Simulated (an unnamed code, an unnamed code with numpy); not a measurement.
# Band extrema and thermoelectric coefficients of BaTiO3 (Barioperovskite), part 3 of 3

How do electrons and holes move in BaTiO3 (Barioperovskite)? Find the band edges, their curvature and the transport coefficients against doping.

unnamed code; DFT PBEsol, scalar-relativistic, plane waves, PAW; PAW set soft_1.

So far, gap on the ground-state mesh (eV): step 2 (a first look on a coarse mesh) 1.86; step 3 (relaxing cell and atoms, k-mesh 6×6×6, smearing width 0.02 eV) 2.15; step 6 (k-mesh 6×6×6, smearing width 0.01 eV, other band count) 2.15.

### Step 7. Boltzmann transport at constant relaxation time (continued)

Rigid bands, constant relaxation time; rows that the mesh does not resolve are left out. Transport, by row, the first 40 of 48 rows:

```csv
T (K),"doping (cm^-3, + holes)",mu - E_VBM (eV),S x (uV/K),S y (uV/K),S z (uV/K),sigma/tau x (1/(Ω m s)),sigma/tau y (1/(Ω m s)),sigma/tau z (1/(Ω m s)),kappa_e/tau x (W/(m K s)),kappa_e/tau y (W/(m K s)),kappa_e/tau z (W/(m K s)),S² sigma/tau x (W/(m K² s)),S² sigma/tau y (W/(m K² s)),S² sigma/tau z (W/(m K² s)),"R_H, B along z (cm³/C)",Lorenz number (1e-8 V²/K²),conductivity mass (m_e),minority/majority carriers,mean S with tau ~ 1/DOS (uV/K)
300,-1.00e21,2.36,-75.1,-93,-89.6,2.86e19,2.08e19,1.91e19,2.04e14,1.47e14,1.43e14,1.61e11,1.80e11,1.53e11,-0.00634,2.4,1.23,5.40e-41,-26.7
300,-3.00e20,2.278,-101.4,-133.4,-112.6,1.08e19,5.99e18,6.29e18,8.26e13,4.91e13,5.28e13,1.11e11,1.07e11,7.98e10,-0.0207,2.67,1.1,4.30e-39,-16.6
300,-1.00e20,2.218,-137.2,-172.4,-141,4.31e18,1.92e18,2.44e18,3.13e13,1.67e13,1.94e13,8.12e10,5.72e10,4.86e10,-0.062,2.59,0.974,1.30e-37,-58.7
300,-3.00e19,2.169,-209.2,-242.1,-208.5,1.43e18,5.65e17,8.21e17,9.54e12,4.76e12,5.82e12,6.27e10,3.31e10,3.57e10,-0.207,2.38,0.9,2.90e-36,-134.2
300,-1.00e19,2.134,-292.8,-324.7,-290.9,4.95e17,1.87e17,2.86e17,3.17e12,1.54e12,1.92e12,4.24e10,1.97e10,2.42e10,-0.62,2.29,0.874,3.40e-35,-218.6
300,-3.00e18,2.1,-392.2,-423.9,-390.1,1.51e17,5.58e16,8.72e16,9.51e11,4.57e11,5.74e11,2.32e10,1.00e10,1.33e10,-2.07,2.25,0.864,4.20e-34,-318.6
300,-1.00e18,2.071,-485.6,-517.3,-483.4,5.04e16,1.86e16,2.92e16,3.17e11,1.52e11,1.91e11,1.19e10,4.97e9,6.83e9,-6.2,2.24,0.861,3.80e-33,-412.2
300,-1.00e17,2.011,-683.5,-715.1,-681.2,5.05e15,1.86e15,2.93e15,3.17e10,1.52e10,1.91e10,2.36e9,9.50e8,1.36e9,-62,2.23,0.859,3.90e-31,-610.1
300,1.00e17,0.2011,899.3,916.1,919.8,2.47e15,1.10e15,1.10e15,1.27e10,5.80e9,5.83e9,2.00e9,9.23e8,9.33e8,63.2,1.73,1.81,3.90e-31,846.1
300,1.00e18,0.1416,700.9,717.7,721.4,2.47e16,1.10e16,1.10e16,1.27e11,5.80e10,5.83e10,1.21e10,5.66e9,5.74e9,6.32,1.73,1.81,3.90e-33,647.8
300,3.00e18,0.1131,606.3,623,626.7,7.41e16,3.30e16,3.31e16,3.80e11,1.74e11,1.75e11,2.72e10,1.28e10,1.30e10,2.11,1.73,1.81,4.30e-34,553.4
300,1.00e19,0.0818,502.9,519.4,523.1,2.47e17,1.10e17,1.10e17,1.26e12,5.80e11,5.84e11,6.24e10,2.97e10,3.02e10,0.632,1.73,1.81,3.90e-35,450.4
300,3.00e19,0.0529,409.1,425.2,428.8,7.37e17,3.30e17,3.31e17,3.78e12,1.74e12,1.75e12,1.23e11,5.97e10,6.09e10,0.211,1.74,1.81,4.20e-36,358
300,1.00e20,0.0199,308.1,322.8,326.2,2.42e18,1.10e18,1.11e18,1.25e13,5.84e12,5.88e12,2.30e11,1.15e11,1.18e11,0.0634,1.74,1.83,3.50e-37,261.5
300,3.00e20,-0.0135,219.8,231.6,234.5,7.06e18,3.29e18,3.33e18,3.67e13,1.78e13,1.80e13,3.41e11,1.77e11,1.83e11,0.0212,1.76,1.85,3.20e-38,183.8
300,1.00e21,-0.0619,129.6,137.9,139.6,2.22e19,1.08e19,1.11e19,1.21e14,6.38e13,6.51e13,3.73e11,2.06e11,2.16e11,0.00638,1.89,1.92,1.50e-39,111.7
600,-1.00e21,2.336,-132.7,-157.3,-157.9,2.72e19,2.06e19,1.96e19,3.59e14,2.70e14,2.83e14,4.78e11,5.10e11,4.88e11,-0.00637,2.26,1.26,1.90e-20,-58.1
600,-3.00e20,2.238,-192,-231.7,-216.9,9.50e18,6.08e18,6.15e18,1.35e14,9.02e13,1.02e14,3.50e11,3.26e11,2.89e11,-0.0209,2.51,1.17,4.30e-19,-83.1
600,-1.00e20,2.165,-259.5,-307.2,-281.7,3.48e18,2.00e18,2.17e18,5.07e13,3.22e13,3.77e13,2.35e11,1.89e11,1.72e11,-0.0622,2.63,1.1,5.20e-18,-146.6
600,-3.00e19,2.095,-349.9,-400.9,-370,1.10e18,5.95e17,6.73e17,1.60e13,9.97e12,1.18e13,1.34e11,9.56e10,9.22e10,-0.207,2.66,1.07,6.70e-17,-237.5
600,-1.00e19,2.036,-440.1,-492.1,-459.6,3.71e17,1.98e17,2.27e17,5.40e12,3.35e12,4.00e12,7.20e10,4.79e10,4.80e10,-0.619,2.67,1.06,6.30e-16,-328.3
600,-3.00e18,1.973,-542.3,-594.6,-561.4,1.12e17,5.93e16,6.85e16,1.63e12,1.01e12,1.21e12,3.30e10,2.10e10,2.16e10,-2.06,2.67,1.06,7.20e-15,-430.6
600,-1.00e18,1.915,-636.5,-688.9,-655.6,3.74e16,1.98e16,2.29e16,5.43e11,3.37e11,4.03e11,1.52e10,9.38e9,9.82e9,-6.19,2.67,1.06,6.50e-14,-524.9
600,-1.00e17,1.796,-834.7,-887.2,-853.7,3.74e15,1.98e15,2.29e15,5.44e10,3.37e10,4.03e10,2.61e9,1.56e9,1.67e9,-61.9,2.67,1.06,6.50e-12,-723.1
600,1.00e17,0.4645,979.7,1002,1004,2.13e15,1.09e15,1.12e15,1.90e10,1.22e10,1.24e10,2.04e9,1.10e9,1.13e9,61.9,1.67,1.95,6.50e-12,950.6
600,1.00e18,0.3454,781.3,803.5,805.1,2.13e16,1.09e16,1.12e16,1.90e11,1.22e11,1.24e11,1.30e10,7.05e9,7.25e9,6.19,1.67,1.95,6.50e-14,752.2
600,3.00e18,0.2885,686.6,708.8,710.4,6.39e16,3.28e16,3.35e16,5.69e11,3.65e11,3.72e11,3.01e10,1.65e10,1.69e10,2.06,1.67,1.95,7.20e-15,657.5
600,1.00e19,0.2262,582.9,605.1,606.7,2.13e17,1.09e17,1.12e17,1.90e12,1.22e12,1.24e12,7.24e10,4.00e10,4.12e10,0.619,1.67,1.95,6.50e-16,553.9
600,3.00e19,0.169,488.4,510.6,512.2,6.38e17,3.28e17,3.36e17,5.69e12,3.65e12,3.73e12,1.52e11,8.54e10,8.80e10,0.206,1.67,1.95,7.10e-17,459.7
600,1.00e20,0.1054,385.1,407.4,408.9,2.12e18,1.09e18,1.12e18,1.90e13,1.22e13,1.25e13,3.14e11,1.81e11,1.87e11,0.0619,1.68,1.95,6.30e-18,357.3
600,3.00e20,0.0447,291.8,314.2,315.5,6.28e18,3.27e18,3.36e18,5.71e13,3.71e13,3.79e13,5.35e11,3.23e11,3.34e11,0.0206,1.7,1.96,6.40e-19,266.1
600,1.00e21,-0.0313,192.1,215.7,216.6,2.02e19,1.09e19,1.12e19,1.93e14,1.29e14,1.32e14,7.47e11,5.07e11,5.27e11,0.00611,1.78,2,4.50e-20,171.4
900,-1.00e21,2.301,-177.2,-201.7,-204.8,2.55e19,2.04e19,1.99e19,4.62e14,3.63e14,3.83e14,8.01e11,8.30e11,8.36e11,-0.00635,2.04,1.28,2.00e-13,-100.3
900,-3.00e20,2.18,-256.8,-291.8,-287.1,8.44e18,6.10e18,6.09e18,1.60e14,1.16e14,1.30e14,5.56e11,5.19e11,5.02e11,-0.021,2.18,1.23,3.20e-12,-150.6
900,-1.00e20,2.085,-339.6,-379.8,-370.3,2.95e18,2.02e18,2.06e18,5.72e13,4.00e13,4.61e13,3.40e11,2.92e11,2.83e11,-0.0628,2.26,1.2,3.20e-11,-225.5
900,-3.00e19,1.987,-438.2,-480.6,-468.9,9.02e17,6.06e17,6.25e17,1.77e13,1.22e13,1.42e13,1.73e11,1.40e11,1.37e11,-0.209,2.3,1.19,3.80e-10,-321.7
900,-1.00e19,1.901,-531.3,-574.3,-561.9,3.03e17,2.02e17,2.09e17,5.94e12,4.09e12,4.78e12,8.54e10,6.66e10,6.60e10,-0.626,2.31,1.18,3.40e-9,-414.1
900,-3.00e18,1.807,-634.4,-677.7,-665,9.10e16,6.05e16,6.28e16,1.79e12,1.23e12,1.44e12,3.66e10,2.78e10,2.78e10,-2.09,2.31,1.18,3.90e-8,-517.1
900,-1.00e18,1.722,-728.9,-772.3,-759.5,3.04e16,2.02e16,2.09e16,5.97e11,4.10e11,4.80e11,1.61e10,1.20e10,1.21e10,-6.26,2.31,1.18,3.50e-7,-611.5
900,-1.00e17,1.543,-927.2,-970.6,-957.8,3.04e15,2.02e15,2.09e15,6.02e10,4.13e10,4.83e10,2.61e9,1.90e9,1.92e9,-62.6,2.33,1.18,3.50e-5,-809.9
```

Mean of the diagonal. Table of Seebeck coefficient by p-type doping:

```csv
p-type doping (cm^-3),300 K (μV/K),600 K (μV/K),900 K (μV/K)
1.0e17,912,995,1043
1.0e18,713,797,844
3.0e18,619,702,750
1.0e19,515,598,646
3.0e19,421,504,552
1.0e20,319,400,448
3.0e20,229,307,354
1.0e21,136,208,253
```

The density of states has structure finer than the step of the table below, so its rows give means over 0.2 eV, whole bins alone (the curve runs from -1.5 to 3.64 eV). Peaks (eV: height): -0.92: 8.19, -0.60: 6.73.

Density of states against energy, zero at the valence-band maximum; means over each step:

```csv
energy (eV),density of states (states/eV/cell)
-1.4,1.64
-1.2,4.20
-1.0,6.71
-0.8,6.19
-0.6,5.94
-0.4,3.84
-0.2,2.25
0.0,0.556
0.2,0
0.4,0
0.6,0
0.8,0
1.0,0
1.2,0
1.4,0
1.6,0
1.8,0
2.0,0
2.2,0.106
2.4,1.01
2.6,1.64
2.8,1.74
3.0,2.05
3.2,2.42
3.4,2.87
```

Settings: bands on 8×8×8 points, 662 star functions (5 a point), sums on 48×48×48; no shift of the gap.

The thermal density-of-states mass of electrons, 0.91 mₑ, differs from 0.74 mₑ from the curvature and the valley count: higher valleys or non-parabolic bands add states within kT.

### Step 8. Outcome

```
gap                                                      : 2.150 eV, indirect
valence-band maximum                                     : T
conduction-band minimum                                  : Γ
electron masses (mₑ)                                     : 0.465, 0.768, 1.14
hole masses along [100], from the top branch down (mₑ)   : 0.847, 0.847
hole masses along [001], from the top branch down (mₑ)   : 2.49, 1.11
Seebeck coefficient at 300 K, n-type 1e19 cm⁻³ (x, y, z) : -293, -325, -291 µV/K
Seebeck coefficient at 300 K, p-type 1e19 cm⁻³ (x, y, z) : 503, 519, 523 µV/K
```

What this shows: BaTiO3 (Barioperovskite) has an indirect gap of 2.15 eV at this level, from T to Γ, with conductivity masses of 0.69 mₑ (from the curvature) for electrons and 1.8 mₑ (thermal average) for holes. The conduction valley is anisotropic: its heaviest mass is 2.5 times its lightest. At 1e20 cm⁻³ and 300 K the power factor over τ is larger for holes, by a factor of 2.5; equal relaxation times are assumed, which favours heavy bands. Between 1e17 and 1e18 cm⁻³ the Seebeck coefficient of holes falls by 198 µV/K, the (k/e) ln 10 = 198 µV/K a decade of a non-degenerate gas. At 300 K and 1e18 cm⁻³ the electrons give a Lorenz number of 2.24e-8 V²/K², against 1.86e-8 for one parabolic band: non-parabolic or further bands raise it, and so does an edge that the interpolation resolves poorly, so the value is rough. Semilocal functionals usually give gaps that are too small, and light masses that are too light along with them. Spin–orbit coupling is left out, which can shift and split bands of the heavier elements. A zone-centre mode is imaginary: this structure is unstable and would distort. The PAW files were made for PBE, whichever functional acts on the valence electrons.

Wall times in the study that this comes from, which may hold more runs than are used here (unnamed code, PBEsol, BaTiO3, 5 atoms, cutoff 600 eV), all on 8 threads of Arm Neoverse V2, shared host:

| run | k-mesh | dense mesh | runs | wall time |
| --- | --- | --- | --- | --- |
| SCF | 4×4×4 | – | 1 | 0.95 s |
| cell relaxation | 6×6×6 | – | 2 | 7.5 to 18 s each |
| SCF, dense-mesh levels and bands, from a saved state | 6×6×6 | 8×8×8 | 1 | 6.5 s |
| SCF and states at listed k-points, from a saved state | 6×6×6 | – | 1 | 7 s |

Each time is that of one step. Some steps read the files of earlier runs, which need not all be listed here.

[Launcher and loader lines and one remark on files are left out of these logs.]

[Logs are printed without paths, hosts, clocks, repeated set-up lines and the standing remarks that a program may print on its own settings, such as how far it seeks lower states.]

[Hosts, paths, dates, database ids (printed as entryN), source tags and the programs' standing remarks are cut or masked in the printed files.]
